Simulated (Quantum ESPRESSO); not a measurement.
Computed results, one entry a study.

```cif
data_kcl
_symmetry_space_group_name_H-M 'Fm-3m'
_symmetry_Int_Tables_number 225
_cell_length_a 6.2929
_cell_length_b 6.2929
_cell_length_c 6.2929
_cell_angle_alpha 90.000
_cell_angle_beta 90.000
_cell_angle_gamma 90.000
_cell_volume 249.21
loop_
_atom_site_label
_atom_site_type_symbol
_atom_site_symmetry_multiplicity
_atom_site_Wyckoff_symbol
_atom_site_fract_x
_atom_site_fract_y
_atom_site_fract_z
_atom_site_occupancy
K1 K 4 a 0.00000 0.00000 0.00000 1
Cl1 Cl 4 b 0.50000 0.00000 0.00000 1
_calc_subject 'Optical response of KCl (Sylvite)'
_calc_method 'DFT, PBE, plane waves with norm-conserving potentials (PseudoDojo), scalar-relativistic, independent-particle optical response without local fields and without the non-local commutator (and 2 further levels or steps)'
_calc_program 'Quantum ESPRESSO 7.5'
_calc_settings_of_one_run 'response mesh 10×10×10, line width 0.2 eV, cutoff 70 Ry'
_calc_cost '4 runs, 8.2 min in all on 4 MPI ranks of Arm Neoverse V2, shared host (the runs of this entry)'
_calc_notes 'Excitons and phonon-assisted transitions are missing, and so are local fields; PBE gaps are as a rule too small, which pulls the onset down and ε∞ up. epsilon.x leaves out the commutator of the non-local potential, so its intensities are off, as a rule too high.'
_calc_electronic_dielectric_constant_eps_infinity_mean_over_x_y_and_z_by_symmetry_where_fewer_were_run_independent_particles '3.00'
_calc_main_peak_of_im_epsilon_first_axis '10.2 eV'
```

[Machine, clock, banner and «Message from routine» lines are left out of the logs.]

[Logs are printed without paths, hosts, clocks, repeated set-up lines and the standing remarks that a program may print on its own settings, such as how far it seeks lower states.]

[Hosts, paths, dates, database ids (printed as entryN), source tags and the programs' standing remarks are cut or masked in the printed files.]
